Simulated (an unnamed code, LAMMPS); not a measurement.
# Ionic liquid EMIM+ dicyanamide at 450 K (144 atoms): cost and accuracy of settings

Aim: see how far forces, energy, pressure and gap of ionic liquid EMIM+ dicyanamide at 450 K (144 atoms) move when the settings change, and what each change costs. A setting counts as converged where the r.m.s. difference of forces stays under 1 % of the r.m.s. force.

Calculated with the unnamed code; Kohn-Sham DFT, PBE+D4, PAW (set soft_2), plane waves.

### Step 1. Starting point

The cell holds 144 atoms: 48 C, 30 N and 66 H. Its edges and angles: a = 11.705 Å, b = 11.705 Å, c = 11.705 Å, α = 90.0°, β = 90.0°, γ = 90.0°. 6 EMIM+, 6 dicyanamide placed at random, at 1.1 g/cm³; overlaps pushed apart, then 10 ps at 700 K with MMFF94 bonds, angles, torsions, charges and radii (Halgren, J. Comput. Chem. 17, 490 (1996)) in harmonic and 12-6 forms; charges of ions scaled by 0.8. Snapshot after 30 ps at 450 K and fixed volume.

What the set-up can't give: The network of contacts between molecules at the start is that of the classical potential that made the cell, and needn't be the one that DFT or experiment would give. The density was typed from a rule of thumb and may lie off the real one at this temperature. Only the Γ point is sampled in the main run, in a cell whose shortest periodic width is 12 Å.

### Step 2. How the cell was made

A classical potential makes the cell.

This step: classical MD, MMFF94 bonds, angles, torsions, charges and radii (Halgren, J. Comput. Chem. 17, 490 (1996)) in harmonic and 12-6 forms; charges of ions scaled by 0.8 (LAMMPS 22 Jul 2025 - Update 4).

File in.lmp:

```
# ionic liquid EMIM+ dicyanamide
units real
atom_style full
boundary p p p
bond_style harmonic
angle_style harmonic
dihedral_style opls
improper_style harmonic
special_bonds lj 0 0 0.5 coul 0 0 0.75
read_data data.lmp
neigh_modify delay 0 every 1 check yes one 4000
comm_modify cutoff 12.0
timestep 0.5
thermo_style custom step time temp pe press density
thermo_modify norm yes
# push overlapping molecules apart
pair_style soft 2.6
pair_coeff * * 0.0
variable a equal ramp(1,60)
fix ad all adapt 1 pair soft a * * v_a
velocity all create 700 559397 mom yes dist gaussian
fix lim all nve/limit 0.03
fix lan all langevin 700 700 50 559398 zero yes
thermo 1000
run 3000 post no
unfix ad
pair_style lj/cut/coul/long 9.0
pair_modify mix arithmetic tail yes
pair_coeff 1 1 0.0678 3.3680   # C
pair_coeff 2 2 0.0721 3.1460   # N
pair_coeff 3 3 0.0678 3.5860   # C
pair_coeff 4 4 0.0678 3.3270   # C
pair_coeff 5 5 0.0216 2.5400   # H
pair_coeff 6 6 0.0721 3.3270   # N
# [... 20 lines left out ...]
compute msd all msd com yes
thermo 7500
fix md all nvt temp 450 450 100
run 30000 post no
print "== T450: mean square displacement over the hold $(c_msd[4]:%.2f) A^2"
unfix md
uncompute msd
write_dump all custom T450.dump id type xs ys zs modify sort id
```

The run is started by

```console
$ lmp -in in.lmp -log none -nocite
```

Numbers of over 12 decimals in the logs are rounded to 6 here.

Log:

```text
LAMMPS (22 Jul 2025 - Update 4)
Reading data file ...
  orthogonal box = (0 0 0) to (11.70491 11.70491 11.70491)
  144 atoms
  orthogonal box = (0 0 0) to (11.70491 11.70491 11.70491)
  138 bonds
  216 angles
  174 dihedrals
  30 impropers
   Step          Time           Temp          PotEng         Press         Density
         0   0              700            0.19067975     3358.9734      1.1009986
      1000   500            592.07132      1.810213       8756.7622      1.1009986
      2000   1000           591.59563      1.6801217      28178.319      1.1009986
      3000   1500           599.26175      1.4399447      24166.657      1.1009986
PPPM initialization ...
  G vector (1/distance) = 0.28217689
  grid = 6 6 6
  estimated relative force accuracy = 3.7111773e-05
   Step          Time           Temp          PotEng         Press         Density
[... 14 lines left out ...]
      2000   1000           519.86529     -0.76827599     8826.8279      1.1009986
   Step          Time           Temp          PotEng         Press         Density
      2000   1000           519.86529     -0.76827599     8826.8279      1.1009986
[... 5 lines left out ...]
   Step          Time           Temp          PotEng         Press         Density
[... 4 lines left out ...]
   Step          Time           Temp          PotEng         Press         Density
[... 2 lines left out ...]
     30000   29000          493.80534     -1.3100389      6126.9198      1.1009986
     37500   36500          454.10401     -1.257195       2799.6781      1.1009986
     45000   44000          422.90957     -1.1883082      4744.2661      1.1009986
     47000   46000          476.46857     -1.1914883      15988.926      1.1009986
== T450: mean square displacement over the hold 5.92 A^2
```

The input also reads data.lmp (atoms, bonds and types; not printed here).

### Step 3. Plane-wave single point

This run is the reference for what follows, at a cutoff of 420 eV.

File input.yaml:

```yaml
crystal:
  lattice:
    - [11.70491, 0.0, 0.0]
    - [0.0, 11.70491, 0.0]
    - [0.0, 0.0, 11.70491]
  atoms:
    - { symbol: C, position: [0.43321, 0.99343, 0.62751] }
    - { symbol: C, position: [0.42243, 0.94357, 0.74513] }
    - { symbol: "N", position: [0.31085, 0.90977, 0.77315] }
    - { symbol: C, position: [0.28118, 0.80578, 0.80946] }
    - { symbol: C, position: [0.16908, 0.8116, 0.81583] }
    - { symbol: "N", position: [0.12456, 0.91815, 0.78965] }
    - { symbol: C, position: [0.00504, 0.95716, 0.80625] }
    - { symbol: C, position: [0.21822, 0.97856, 0.77322] }
    - { symbol: H, position: [0.52677, 0.01571, 0.61246] }
    - { symbol: H, position: [0.40251, 0.93812, 0.56587] }
    - { symbol: H, position: [0.39317, 0.07938, 0.61869] }
    - { symbol: H, position: [0.45184, 0.0006, 0.81462] }
    - { symbol: H, position: [0.47097, 0.86974, 0.74549] }
    - { symbol: H, position: [0.34305, 0.74007, 0.82062] }
    - { symbol: H, position: [0.11252, 0.74364, 0.84094] }
    - { symbol: H, position: [0.975, 0.02218, 0.74064] }
    - { symbol: H, position: [0.95526, 0.88038, 0.79878] }
    - { symbol: H, position: [0.98381, 0.98589, 0.88529] }
    - { symbol: H, position: [0.21381, 0.06189, 0.75089] }
    - { symbol: C, position: [0.6049, 0.69342, 0.09686] }
    - { symbol: C, position: [0.52357, 0.7684, 0.03908] }
    - { symbol: "N", position: [0.48852, 0.86102, 0.10797] }
    - { symbol: C, position: [0.37852, 0.86206, 0.16353] }
    - { symbol: C, position: [0.37983, 0.96057, 0.23654] }
    - { symbol: "N", position: [0.48619, 0.01039, 0.22577] }
    - { symbol: C, position: [0.54567, 0.08267, 0.29788] }
    - { symbol: C, position: [0.5432, 0.95901, 0.13994] }
    - { symbol: H, position: [0.6341, 0.62555, 0.05306] }
    - { symbol: H, position: [0.68225, 0.74369, 0.11864] }
    - { symbol: H, position: [0.56618, 0.65774, 0.17314] }
    - { symbol: H, position: [0.45269, 0.72049, 0.00832] }
    - { symbol: H, position: [0.57058, 0.79765, 0.96377] }
    [... 106 atom lines left out ...]
    - { symbol: "N", position: [0.16374, 0.07486, 0.56048] }
    - { symbol: "N", position: [0.26571, 0.54551, 0.95971] }
    - { symbol: C, position: [0.30204, 0.51978, 0.04825] }
    - { symbol: "N", position: [0.34358, 0.45968, 0.15198] }
    - { symbol: C, position: [0.46628, 0.42979, 0.14103] }
    - { symbol: "N", position: [0.56108, 0.4185, 0.11614] }
kpoints:
  mp_grid: { grid: [1, 1, 1] }
hamiltonian:
  xc: pbe
  dispersion: d4
scf:
  occupations: { method: fixed }
output:
  forces: true
  stress: true
  populations: intrinsic
  dos:
    method: { smearing: { sigma: 0.08 } }
    de: 0.1
    projected: { site_lists: { C: [C], H: [H], "N": ["N"] } }
  eigenvalues: true
  write_density: true
  write_potential: true
  volumetric_format: npy
```

The run is started by

```console
$ dft run input.yaml --threads 4 --pin off --max-ram 8192MiB --backend cpu --events-out ev --progress --plain --runs-dir out
```

Log:

```text
Engine: dft, x86_64-unknown-linux-gnu
Pseudopotentials: kind: paw
Pseudopotential: C, paw, valence charge 4, recommended cutoff 420 eV (normal), C.paw
Pseudopotential: N, paw, valence charge 5, recommended cutoff 420 eV (normal), N.paw
Pseudopotential: H, paw, valence charge 1, recommended cutoff 420 eV (normal), H.paw
[... 5 lines on functional and potentials left out ...]
Crystal: 144 atoms, lattice volume = 1603.630 Å³
Basis set: ecut = 420 eV, 31439 PW (Γ), exchange–correlation on 160×160×160 points (8 copies of the dense FFT grid, shifted against one another)
Bands: 348, of which v1, the nominal top of the filled ones, is band 204 counted from 1 (203 counted from 0)
Symmetry: 1 space group operations
Space group: P1 (ITA 1), of the structure as read, at distance tolerance 1.2e-4 Å
k-points: 1
[... 7 lines on functional and potentials left out ...]
Initial density: superposition of atomic densities (neutral atoms: chi_scale 0, normalization atom), corrected by the library's trained network
Initial wavefunctions: pseudopotential atomic-orbital guess
Functional: x = pbe(κ = 0.804, μ = 0.219515), c = pbe(β = 0.066725)
SCF iter   1: F=—  HF=-24603.602953 eV  |F-HF|=—  |Δ(HF+E_count)|=         —  Δρ=6.67e-3  dr2=1.09e0  ethr=1.77e-3  ⟨swp⟩=5.0  Hψ=1218  notcnv=0  defer=142
preconditioner: auto → Resta (q_TF=auto, 2.172 Å⁻¹)  ε∞=2.5  [insulator: Δε(μ)=3.129 eV  Ē_g=14.950 eV  n_scr=256 (ndim 8)  ℏωp=18.5 eV  f_vac=0.197  ε∞_Penn≈2.5]
SCF iter   2: F=—  HF=-24603.404629 eV  |F-HF|=—  |Δ(HF+E_count)|=   1.98e-1  Δρ=3.21e-3  dr2=2.31e-1  ethr=2.68e-4  ⟨swp⟩=3.0  Hψ=605  notcnv=0  defer=142
SCF iter   3: F=—  HF=-24603.377391 eV  |F-HF|=—  |Δ(HF+E_count)|=   2.72e-2  Δρ=1.85e-3  dr2=8.58e-2  ethr=5.67e-5  ⟨swp⟩=2.0  Hψ=398  notcnv=0  defer=142
SCF iter   4: F=—  HF=-24603.363880 eV  |F-HF|=—  |Δ(HF+E_count)|=   1.35e-2  Δρ=9.44e-4  dr2=2.00e-2  ethr=2.10e-5  ⟨swp⟩=2.0  Hψ=600  notcnv=0  defer=139
SCF iter   5: F=—  HF=-24603.360829 eV  |F-HF|=—  |Δ(HF+E_count)|=   3.05e-3  Δρ=3.59e-4  dr2=2.59e-3  ethr=4.89e-6  ⟨swp⟩=2.0  Hψ=405  notcnv=0  defer=142
SCF iter   6: F=—  HF=-24603.360778 eV  |F-HF|=—  |Δ(HF+E_count)|=   5.05e-5  Δρ=1.41e-4  dr2=3.53e-4  ethr=6.34e-7  ⟨swp⟩=2.0  Hψ=405  notcnv=0  defer=139
SCF iter   7: F=—  HF=-24603.360854 eV  |F-HF|=—  |Δ(HF+E_count)|=   7.61e-5  Δρ=6.67e-5  dr2=8.35e-5  ethr=8.66e-8  ⟨swp⟩=2.0  Hψ=414  notcnv=0  defer=137
SCF iter   8: F=—  HF=-24603.361019 eV  |F-HF|=—  |Δ(HF+E_count)|=   1.65e-4  Δρ=2.59e-5  dr2=1.14e-5  ethr=2.05e-8  ⟨swp⟩=2.0  Hψ=539  notcnv=0  defer=137
SCF iter   9: F=—  HF=-24603.361023 eV  |F-HF|=—  |Δ(HF+E_count)|=   3.28e-6  Δρ=1.05e-5  dr2=1.75e-6  ethr=2.79e-9  ⟨swp⟩=2.0  Hψ=402  notcnv=0  defer=137
SCF iter  10: F=—  HF=-24603.361023 eV  |F-HF|=—  |Δ(HF+E_count)|=   7.77e-7  Δρ=4.17e-6  dr2=3.06e-7  ethr=4.29e-10  ⟨swp⟩=2.0  Hψ=414  notcnv=0  defer=137
SCF iter  11: F=-24603.361024 eV  HF=-24603.361024 eV  |F-HF|=2.15e-8  |Δ(HF+E_count)|=   1.02e-7  Δρ=2.04e-6  dr2=7.65e-8  ethr=2.45e-11  ⟨swp⟩=20.0  Hψ=3257  notcnv=0
SCF 1 converged in 11 iterations: F = -24603.361024 eV  dr2 = 7.65e-8
  greatest PAW one-centre occupation: 0.841 electrons in one spin orbital (limit 2), on the N atom at site 123 (counted from 0), in its partial waves of l = 0
WARN: The input density's exchange-correlation potential varies sharply where the density is thin. Do not read a vacuum level from v_tot or v_xc, or from such a field of the output density. On a cell that repeats whose density bears no net charge and no dipole along the vacuum's axis use v_es (v_loc + v_h of the components); [...]
SCF converged after 11 iterations
Free energy (F): -24603.361024 eV
Harris-Foulkes:  -24603.361024 eV  (|F-HF|=2.15e-8)
Internal energy: -24603.361024 eV  (E = F + TS)
E sigma→0 (E₀):  -24603.361024 eV
Fermi energy:    0.526269 eV
--- Per-component energies (eV) ---
  E_band       = -3202.083451
  E_kinetic    = 9153.781094
  E_local      = -27587.849739  (includes V_loc(G=0)·N_el)
  E_nonlocal   = 2829.383010
  E_hartree    = 9598.377689
  E_xc         = -4649.976310
  E_vxc        = -5836.496668  (∫ρ·V_xc dr)
  E_paw        = -8633.464621  (= ΣΔE_a)
  E_vpaw       = -957.574350  (= ΣTr[D̂ρ^β])
  E_aug_tail   = -0.086630  (compensation charges beyond the density's cutoff)
  E_ewald      = -5305.301204
  E_disp       = -8.224313  (pairwise vdW)
  E_smearing   = -0.000000  (= −TS)
  E_closure    = -0.000000  (closes the sum)
  Σ components = -24603.361024   (vs F -24603.361024, Δ=0.00e0)
--- Forces (eV/Å), atoms counted from 1 ---
  atom   1  C      2.05444980     3.21842598     1.08949063
  atom   2  C      0.67835380     2.23751041     0.21987431
  atom   3  N     -0.99954655     2.43106235     0.27959601
  atom   4  C      0.65130592    -0.39636177    -0.41962955
  atom   5  C     -4.42514049    -2.47470714     1.16238282
  atom   6  N      0.72481966    -0.60046697     1.43960819
  atom   7  C      0.46364206    -0.76533304    -3.84286322
  atom   8  C      0.56511427    -1.12370222    -0.51048793
  atom   9  H     -0.95896350    -0.65557650     0.06263597
  atom  10  H     -0.70688845    -1.40997848    -1.72587829
  atom  11  H     -0.18287301    -0.63597725     0.05386255
  atom  12  H      0.28266496    -0.01943640    -0.37263269
  atom  13  H      1.45598292    -1.92657928     0.30923249
  atom  14  H      0.13022377    -0.67492722     0.06464778
[...]
atom 143  C     -7.03310303     2.44782004    -0.62506746
  atom 144  N      2.26323262    -0.86995086    -0.02996390
  max |Σ_I F_I| component: 3.96e-4 eV/Å
--- Stress (GPa, compression-positive) ---
        0.266807      -0.467589      -0.327854
       -0.467590       1.392218      -1.397327
       -0.327854      -1.397327       1.839182
  P = ⅓ Tr σ = 1.1661 GPa (11.661 kbar)
--- Band table (eV) ---
  k-point 0: bands = ["-22.8504", "-22.5463", "-22.1778", "-22.0828", [... 332 levels ...], "10.2355", "10.2973", "10.3296", "10.3471", "10.3681", "10.4124", "10.4418", "10.4648", "10.5006", "10.5683", "10.5896", "10.6474"]
--- intrinsic populations: 144 sites ---
  site symbol       q [e]
     0      C      4.5250
     1      C      4.2455
     2      N      4.9932
[...]
143      N      5.4267
  spilling = -0.000000 (of n_electrons = 408.000000)
```

It took 11 s on 4 threads of Intel Xeon 6975P-C (Granite Rapids), shared host; peak memory 1.9 GiB; 42 s of CPU time.

The program notes that the exchange-correlation potential is rough where the density is thin.

The run gave:

* free energy: -24603.3610 eV
* free energy per atom: -170.8567 eV/atom
* SCF cycles: 11
* pressure: 1.166 GPa
* r.m.s. force component: 1.848 eV/Å
* longest force: 10 eV/Å
* Fermi energy: 0.5263 eV
* gap (highest filled to lowest empty level): 2.375 eV

The r.m.s. force component of 1.8 eV/Å and the pressure of 1.2 GPa set the scale for the differences below.

### Step 4. Cutoff 300 eV

A lower cutoff means fewer plane waves; the question is what that does to the forces. It goes from 420 to 300 eV.

input.yaml, the sections that differ from step 3:

```yaml
output:
  forces: true
  stress: true
  populations: true
  dos:
    method: { smearing: { sigma: 0.15 } }
    de: 0.1
    projected: { site_lists: { C: [C], H: [H], "N": ["N"] } }
  eigenvalues: true
basis:
  ecutwfc: "300 eV"
# crystal, kpoints, hamiltonian, scf: as in step 3
```

Log:

```text
Warning: basis.ecutwfc = 300 eV is below the records' recommended 420 eV, and the density's cutoff is lower with it unless basis.ecutrho_ratio is high enough to keep the records' density cutoff: compare with a run at a higher cutoff
[...]
Crystal: 144 atoms, lattice volume = 1603.630 Å³
Basis set: ecut = 300 eV, 18949 PW (Γ), exchange–correlation on 144×144×144 points (8 copies of the dense FFT grid, shifted against one another)
Bands: 348, of which v1, the nominal top of the filled ones, is band 204 counted from 1 (203 counted from 0)
Symmetry: 1 space group operations
[...]
k-points: 1
[...]
SCF iter   1: F=—  HF=-24586.637387 eV  |F-HF|=—  |Δ(HF+E_count)|=         —  Δρ=1.07e-2  dr2=1.38e0  ethr=1.77e-3  ⟨swp⟩=5.0  Hψ=1209  notcnv=0  defer=142
[...]
SCF iter  12: F=-24586.547020 eV  HF=-24586.547020 eV  |F-HF|=3.33e-9  |Δ(HF+E_count)|=   6.14e-9  Δρ=7.61e-7  dr2=8.20e-9  ethr=2.45e-11  ⟨swp⟩=3.0  Hψ=748  notcnv=0
SCF 1 converged in 12 iterations: F = -24586.547020 eV  dr2 = 8.20e-9
[...]
SCF converged after 12 iterations
Free energy (F): -24586.547020 eV
[...]
Internal energy: -24586.547020 eV  (E = F + TS)
E sigma→0 (E₀):  -24586.547020 eV
Fermi energy:    0.543029 eV
[...]
--- Forces (eV/Å), atoms counted from 1 ---
  atom   1  C      2.01182956     3.16437163     1.08704342
  atom   2  C      0.81411686     2.25971723     0.15881085
  atom   3  N     -0.92819741     2.44077819     0.24465234
  atom   4  C      0.78187624    -0.60618478    -0.36026883
  atom   5  C     -4.53303641    -2.58633481     1.20476469
  atom   6  N      0.50482391    -0.56188626     1.40855799
  atom   7  C      0.49098441    -0.75638939    -3.77759693
  atom   8  C      0.57219592    -0.83860122    -0.52389433
  atom   9  H     -0.84475963    -0.62721199     0.04805274
  atom  10  H     -0.73153562    -1.45616350    -1.78082044
  atom  11  H     -0.22803577    -0.52710453     0.04037781
  atom  12  H      0.32503693     0.05776536    -0.27966442
  atom  13  H      1.49265958    -1.99540134     0.31431134
  atom  14  H      0.19761225    -0.74844593     0.07611775
[...]
atom 143  C     -6.98363265     2.44014566    -0.64728426
  atom 144  N      2.29471105    -0.86990794    -0.03387125
  max |Σ_I F_I| component: 6.04e-5 eV/Å
--- Stress (GPa, compression-positive) ---
        1.283055      -0.443608      -0.361968
       -0.443608       2.145768      -1.605459
       -0.361968      -1.605460       2.537261
  P = ⅓ Tr σ = 1.9887 GPa (19.887 kbar)
--- Band table (eV) ---
[...]
--- Löwdin populations: 144 sites ---
  site symbol       q [e]
     0      C      4.4599
     1      C      4.1783
     2      N      4.9458
[...]
143      N      5.3565
  spilling = 0.013730 (of n_electrons = 408.000000)
```

The job ended after 8.3 s (4 threads; peak memory 1.4 GiB).

The program notes that the cutoff lies under the one recommended for these potentials.

Forces differ from the reference by 73 meV/Å r.m.s., 3.9 % of their size, over a tolerance of 1 %; the energy by +117 meV/atom, the pressure by +0.82 GPa and the gap by +0.0081 eV. The setting is coarser than the default on purpose.

(Part 1 of 3 ends here.)

[Logs are printed without paths, hosts, clocks, repeated set-up lines and the standing remarks that a program may print on its own settings, such as how far it seeks lower states.]

[Hosts, paths, dates, database ids (printed as entryN), source tags and the programs' standing remarks are cut or masked in the printed files.]

[The MMFF94 radii named for the starting cell were scaled by 0.96; in molecules described by MMFF94, hydrogen bound to N, O or S took a small fixed 12-6 site in their place.]
